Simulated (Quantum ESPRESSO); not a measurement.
# Near-edge structure at the Al K edge of GdAl (Pm-3m), part 4 of 4

What does one-electron theory with a core hole give for the Al K edge of GdAl (Pm-3m)?

Quantum ESPRESSO 7.5; X-ray absorption near-edge structure, plane-wave PAW LDA, one-electron final states by a Lanczos continued fraction.

So far. Step 8 (Spectrum with XCH, Al atom 2): The total-energy difference is 1563.27 eV. One term is added: -13.88 eV, since the hole is spin-paired here and a spin-polarised one costs that much less in the free atom (computed apart). The photon energy is then 1549.39 eV. The tabulated edge of the element is 1559 eV. The functional leaves an error in such absolute values: in the free atom LDA prices this hole 7.2 eV below PBE (computed apart), and PBE is itself good to a few eV.

### Step 15. Supercell with HCH, Al atom 2

Level of this step: plane-wave PAW DFT, LDA, scalar-relativistic, self-consistent field (Quantum ESPRESSO).

The holes are 6.3 Å apart. Half a hole is Slater's transition state, a compromise that weakens the attraction.

Changed against the first core-hole run: core hole from full to half.

The input, scf.in:

```
&control
   calculation='scf', prefix='x', pseudo_dir='../pp', outdir='tmp', tprnfor=.true.
/
&system
   ibrav=0, nat=8, ntyp=3, nbnd=34
   ecutwfc=40, ecutrho=250
   occupations='smearing', smearing='mv', degauss=0.015
   tot_charge=0.5
/
&electrons
   conv_thr=8.0e-08, electron_maxstep=120
   mixing_beta=0.5
/
ATOMIC_SPECIES
Gd 1.0 Gd.lda-spdn-kjpaw.UPF
Al0 1.0 Al.lda-nl-kjpaw-1shch.UPF
Al 1.0 Al.lda-nl-kjpaw.UPF
CELL_PARAMETERS angstrom
  3.62796413 3.62796413 3.62796413
  -3.62796413 3.62796413 -3.62796413
  -3.62796413 -3.62796413 3.62796413
ATOMIC_POSITIONS crystal
Gd   0.00000000 0.00000000 0.00000000
Gd   0.00000000 0.50000000 0.50000000
Gd   0.50000000 0.00000000 0.50000000
Gd   0.50000000 0.50000000 0.00000000
Al0  0.50000000 0.00000000 0.00000000
Al   0.50000000 0.50000000 0.50000000
Al   0.00000000 0.00000000 0.50000000
Al   0.00000000 0.50000000 0.00000000
K_POINTS automatic
5 5 5 0 0 0
```

Run with:

```bash
OMP_NUM_THREADS=1 mpirun --oversubscribe --bind-to none -np 4 pw.x -nk 4 -in scf.in > scf.out
```

What it wrote:

```text
     [... banner and references ...]
[banner, memory and clock lines left out]
using ibrav=0 with symmetry is DISCOURAGED, use correct ibrav instead

     G-vector sticks info

     bravais-lattice index     =            0
     lattice parameter (alat)  =      11.8747  a.u.
     unit-cell volume          =    1288.9781 (a.u.)^3
     number of atoms/cell      =            8
     number of atomic types    =            3
     number of electrons       =        56.00
     number of Kohn-Sham states=           34
     kinetic-energy cutoff     =      40.0000  Ry
     charge density cutoff     =     250.0000  Ry
     scf convergence threshold =      8.0E-08
     mixing beta               =       0.5000
     number of iterations used =            8  plain     mixing
     Exchange-correlation= SLA  PZ   NOGX NOGC
                           (   1   1   0   0   0   0   0)

     celldm(1)=  11.874695  celldm(2)=   0.000000  celldm(3)=   0.000000
     celldm(4)=   0.000000  celldm(5)=   0.000000  celldm(6)=   0.000000

     crystal axes: (cart. coord. in units of alat)
               a(1) = (   0.577350   0.577350   0.577350 )
               a(2) = (  -0.577350   0.577350  -0.577350 )
               a(3) = (  -0.577350  -0.577350   0.577350 )

     reciprocal axes: (cart. coord. in units 2 pi/alat)
               b(1) = ( -0.000000  0.866025  0.866025 )
               b(2) = ( -0.866025  0.866025  0.000000 )
               b(3) = ( -0.866025 -0.000000  0.866025 )

     PseudoPot. #1 for Gd:     Pseudo is Projector augmented-wave + core cor, Zval = 11.0

     PseudoPot. #2 for Al:     Pseudo is Projector augmented-wave + core cor, Zval =  3.5

[...]
total energy              =   -2316.66111471 Ry
     estimated scf accuracy    <       0.00000190 Ry

     iteration #  7     ecut=    40.00 Ry     beta= 0.50
     Davidson diagonalization with overlap
     ethr =  3.39E-09,  avg # of iterations =  2.6

     End of self-consistent calculation

          k =-0.0000 0.0000 0.0000 (  5473 PWs)   bands (ev):

   -34.5455 -34.5026 -34.5026 -34.5026 -12.3944 -12.3944 -12.3944 -12.3877
   -12.3877 -12.3877 -12.0381 -12.0381 -12.0381 -11.9642 -11.9642 -11.9533
     1.8566   4.0883   4.6698   4.6698   8.4562   8.4562   8.4562   8.7622
     8.7622   8.7622   8.7914   8.7914   8.8587   8.8587   8.8587  11.6118
    11.6143  11.6200

     [... bands of 9 further k-points ...]

     the Fermi energy is     9.5413 ev

!    total energy              =   -2316.66111516 Ry
     total all-electron energy =    -91989.747764 Ry
     estimated scf accuracy    <       0.00000004 Ry
     smearing contrib. (-TS)   =       0.00067303 Ry
     internal energy E=F+TS    =   -2316.66178820 Ry

     The total energy is F=E-TS. E is the sum of the following terms:
     one-electron contribution =     -51.10403643 Ry
     hartree contribution      =      49.64087609 Ry
     xc contribution           =    -260.07907636 Ry
     ewald contribution        =    -248.67693141 Ry
     one-center paw contrib.   =   -1806.44262008 Ry

     convergence has been achieved in   7 iterations

     Forces acting on atoms (cartesian axes, Ry/au):

     atom    1 type  1   force =     0.00000000    0.00000000   -0.00000000
     atom    2 type  1   force =    -0.00000000    0.00000000    0.00000000
     atom    3 type  1   force =     0.00000000   -0.00000000   -0.00000000
[...]
atom    7 type  3   force =    -0.00000000    0.00000000    0.00000000
     atom    8 type  3   force =     0.00000000   -0.00000000   -0.00000000

     Total force =     0.000000     Total SCF correction =     0.000000

     XML data file, charge density, pseudopotentials, collected wavefunctions
```

Elapsed: 7 s, on 4 MPI ranks of AMD EPYC 9R45, shared host; peak memory 0.19 GiB; 27 s of CPU time.

Energy with the hole: -1251584.279 eV, cores included.

### Step 16. Spectrum with HCH, Al atom 2

Changed against the first core-hole run: core hole from full to half.

The input, xspectra.in:

```
&input_xspectra
   calculation='xanes_dipole', edge='K'
   prefix='x', outdir='tmp', xiabs=2, xe0=9.5413
   xonly_plot=.false., x_save_file='xanes.sav'
   xniter=3000, xcheck_conv=20, xerror=0.005
   xcoordcrys=.false., xepsilon(1)=1, xepsilon(2)=0, xepsilon(3)=0
/
&plot
   xnepoint=413, xemin=-10, xemax=45, terminator=.true., cut_occ_states=.true.
   xgamma=0.4
/
&pseudos
   filecore='../Al.wfc'
/
&cut_occ
   cut_desmooth=0.1, cut_stepl=0.05, cut_stepu=0.05, cut_ierror=1e-5
/
6 6 6 0 0 0
```

Run with:

```bash
OMP_NUM_THREADS=1 mpirun --oversubscribe --bind-to none -np 4 xspectra.x -nk 4 -in xspectra.in > xspectra.out
```

What it wrote:

```text
     [... banner and references ...]
Reading input_file

     calculation: xanes_dipole

     xepsilon  [cartesian coordinates]:   1.000000   0.000000   0.000000

     xonly_plot: FALSE
        => complete calculation: Lanczos + spectrum plot

     filecore (core-wavefunction file): ../Al.wfc

     main plot parameters:
        cut_occ_states: TRUE
        gamma_mode:  constant
        -> using xgamma [eV]:  0.40
        xemin [eV]: -10.00
        xemax [eV]:  45.00
        xnepoint:  413
        xe0 [eV]:   9.541300 (energy zero read in input file)

[...]
Results of STEP 1 successfully written in x_save_file
     x_save_file name:
     ->  xanes.sav
     x_save_file version:  2

     ... End STEP 1 ...

     ... Begin STEP 2 ...

     The spectrum is calculated using the following parameters:
        xe0 [eV]:    9.5413
        the occupied states are elimintate from the spectrum
        xemin [eV]: -10.00
        xemax [eV]:  45.00
        xnepoint:  413
        constant broadening parameter [eV]:    0.400
        Core level energy [eV]:  -1559.
         (from electron binding energy of neutral atoms in X-ray data booklet)

     Cross-section successfully written in xanes.dat

     ... End STEP 2 ...

                                END JOB XSpectra
```

It took 43 s on 4 MPI ranks; peak memory 0.15 GiB.

```
E (eV)  first run  this run
  -2.0       0.07      0.06
  -1.0       0.14      0.11
   0.0       0.74      0.47
   1.0       1.14      1.19
   2.0       0.54      0.79
   3.0       0.50      0.50
   4.0       0.88      0.61
   5.0       1.36      1.01
   6.0       1.64      1.27
   7.0       1.66      1.52
   8.0       1.25      1.47
   9.0       1.03      1.45
  10.0       0.97      1.12
  11.0       0.99      1.11
  12.0       0.66      0.94
  13.0       0.71      0.82
  14.0       0.68      0.86
  15.0       0.53      0.63
  16.0       0.68      0.50
  17.0       1.34      0.97
  18.0       1.22      1.21
  19.0       1.10      1.21
  20.0       1.17      1.19
  21.0       0.97      1.28
  22.0       1.00      1.11
  23.0       1.03      1.12
  24.0       0.92      1.02
  25.0       1.01      1.00
  26.0       0.96      1.14
  27.0       0.76      1.13
  28.0       0.65      0.77
  29.0       0.65      0.71
  30.0       0.70      0.58
  31.0       0.66      0.69
  32.0       0.88      0.70
```

The scaled spectrum changes by 23 % r.m.s. A shift of +0.6 eV leaves 14 %. Another feature, at 8.6 eV (1.59), becomes the highest below 16 eV; the one at 6.4 eV (1.74) is now at 7.1 eV (1.53).

### Step 17. What the core hole does

Both curves are counted from their own zero, so only the shift of weight within the empty states shows.

```
E (eV)  no hole   XCH
  -2.0     0.06  0.07
  -1.0     0.10  0.14
   0.0     0.40  0.74
   1.0     1.08  1.14
   2.0     0.73  0.54
   3.0     0.47  0.50
   4.0     0.55  0.88
   5.0     0.89  1.36
   6.0     1.15  1.64
   7.0     1.25  1.66
   8.0     1.33  1.25
   9.0     1.43  1.03
  10.0     1.46  0.97
  11.0     1.19  0.99
  12.0     1.19  0.66
  13.0     0.90  0.71
  14.0     0.92  0.68
  15.0     0.74  0.53
  16.0     0.51  0.68
  17.0     0.81  1.34
  18.0     1.23  1.22
  19.0     1.21  1.10
  20.0     1.08  1.17
  21.0     1.30  0.97
  22.0     1.35  1.00
  23.0     1.24  1.03
  24.0     1.12  0.92
  25.0     1.16  1.01
  26.0     1.23  0.96
  27.0     1.29  0.76
  28.0     0.95  0.65
  29.0     0.80  0.65
  30.0     0.63  0.70
  31.0     0.63  0.66
  32.0     0.66  0.88
```

With each curve scaled to its own mean, the area from −2 to 6 eV with the hole is 6.1 against 4.8, and the centre of weight from −1 to 20 eV moves by -0.5 eV: the hole pulls the absorber's empty states down.

### Step 18. Summary of results

```yaml
absorber_and_edge: Al K, atom 2 of the ground-state input (counted from 1)
surroundings: 8 Gd at 3.14 Å and 6 Al at 3.63 Å (cube and octahedron, as in bcc, site symmetry m-3m)
highest_intensity_below_16_ev: 6.4 eV above the zero, height 1.74
photon_energy_of_the_zero_with_the_added_terms: 1549.4 eV (raw 1563.3 eV; LDA puts this hole about 7 eV below PBE, itself good to a few eV)
```

In words: The Al K edge of atom 2, with 8 Gd at 3.14 Å and 6 Al at 3.63 Å (cube and octahedron, as in bcc, site symmetry m-3m), has its highest intensity of the first 16 eV at 6.4 eV above the zero, near 1556 eV in photon energy (LDA puts this hole about 7 eV below PBE, itself good to a few eV), 1.7 times the mean level of the first 20 eV (Lorentzian half width 0.4 eV). With each curve scaled to its own mean, the area from −2 to 6 eV with the hole is 6.1 against 4.8, and the centre of weight from −1 to 20 eV moves by -0.5 eV: the hole pulls the absorber's empty states down. Changing the core hole to FCH alters the shape by 11 % r.m.s., a modest effect on the whole. Changing the core hole from full to half alters the shape by 23 % r.m.s., a modest effect on the whole, though the highest intensity moves to 8.6 eV. The run has no spin polarisation, although Gd can carry a moment. Lanthanide 4f electrons are frozen in the core. The holes are only 6.3 Å apart, so the shape is probably not converged with cell size; no larger cell was run here. Lifetime broadening is put in by hand, and intensities beyond about 20 eV depend on it and on the partial waves. The structure is a computed Materials Project entry and may be a hypothetical form.

[Banner, clock and machine lines of the logs are left out without a mark of their own.]

[Logs are printed without paths, hosts, clocks, repeated set-up lines and the standing remarks that a program may print on its own settings, such as how far it seeks lower states.]

[Hosts, paths, dates, database ids (printed as entryN), source tags and the programs' standing remarks are cut or masked in the printed files.]

[Lists of maxima count a maximum above −3 eV only where it reaches 4 % of the highest in the window and stands out from its surroundings by 2 % of it (1.5 % where it reaches 55 %); shoulders and weaker maxima are passed over, and of the rest the first, up to two pre-edge ones and the few strongest are named.]
